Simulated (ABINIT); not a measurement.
SnO2 (Cassiterite), treated twice.

Symmetry: P4_2/mnm, No. 136, tetragonal system. Conventional cell: a = 4.738 Å, b = 4.738 Å, c = 3.187 Å, α = 90.00°, β = 90.00°, γ = 90.00°. Nearest to Sn lie 6 O at 2.05 to 2.06 Å. Nearest to O lie 3 Sn at 2.05 to 2.06 Å. Farther neighbours and most contacts between anions are not listed.

```xyz
6
Lattice="4.7380 0.0000 0.0000 0.0000 4.7380 0.0000 0.0000 0.0000 3.1865" Properties=species:S:1:pos:R:3 pbc="T T T"
Sn    0.0000    0.0000    0.0000
Sn    2.3690    2.3690    1.5933
O     1.4550    1.4550    0.0000
O     0.9140    3.8240    1.5933
O     3.2830    3.2830    0.0000
O     3.8240    0.9140    1.5933
```

The cell and positions come from the Crystallography Open Database and are kept as given unless a step says otherwise.

The first (ABINIT, G0W0 on PBE, norm-conserving files, 4×4×4 mesh, 81 bands, screening to 106.1 eV, Godby-Needs plasmon pole) moved the gap on the mesh from 1.28 eV to 2.79 eV.

What gap does the second give (ABINIT, evGW0 on PBE, norm-conserving files, 4×4×4 mesh, 81 bands, screening to 106.1 eV, Godby-Needs plasmon pole, carried to self-consistency)?

3.01 eV, that is +0.22 eV from the first. Updating the levels in G widens the gap a little.

The 4×4×4 mesh is coarse for this cell, which bears on the long-range parts of exchange and screening.

The many-body steps are scalar-relativistic: spin-orbit coupling is not in them.

Measured cost of this study's runs, whether or not they are used above (ABINIT, PBE, SnO2, 6 atoms, cutoff 42 Ha), all on 4 MPI ranks of Arm Neoverse V1, shared host:

| run | k-mesh | bands | screening cutoff | frequencies | runs | wall time |
| --- | --- | --- | --- | --- | --- | --- |
| SCF | 4×4×6 | – | – | – | 1 | 70 s |
| states at fixed density | 4×4×4 | 89 | – | – | 1 | 68 s |
| screening | 4×4×4 | 81 | 3.9 Ha | plasmon pole | 1 | 2.7 min |
| G0W0 self-energy | 4×4×4 | 81 | 3.9 Ha | plasmon pole | 1 | 7.6 s |
| evGW0 self-energy, one cycle | 4×4×4 | 81 | 3.9 Ha | plasmon pole | 3 | 8.2 to 8.3 min each |

Each time is that of one step. Some steps read the files of earlier runs, which need not all be listed here.

[Paths, hosts, dates, memory and timing lines, banners, echoed tables and standing remarks are left out of the program output.]

[Logs are printed without paths, hosts, clocks, repeated set-up lines and the standing remarks that a program may print on its own settings, such as how far it seeks lower states.]

[Runs of the session that timed out or met a known fault of the program may be left out.]

[Hosts, paths, dates, database ids (printed as entryN), source tags and the programs' standing remarks are cut or masked in the printed files.]

[G0W0 gaps are taken among the corrected bands and points alone; a level outside them can change the order at an edge.]

[Where the unnamed code stands beside ABINIT at settings called matched, ABINIT's density can come from a denser mesh and the files from another edition; pairs whose starting gaps differed by over 0.03 eV were left out, so agreement reads better than it is.]
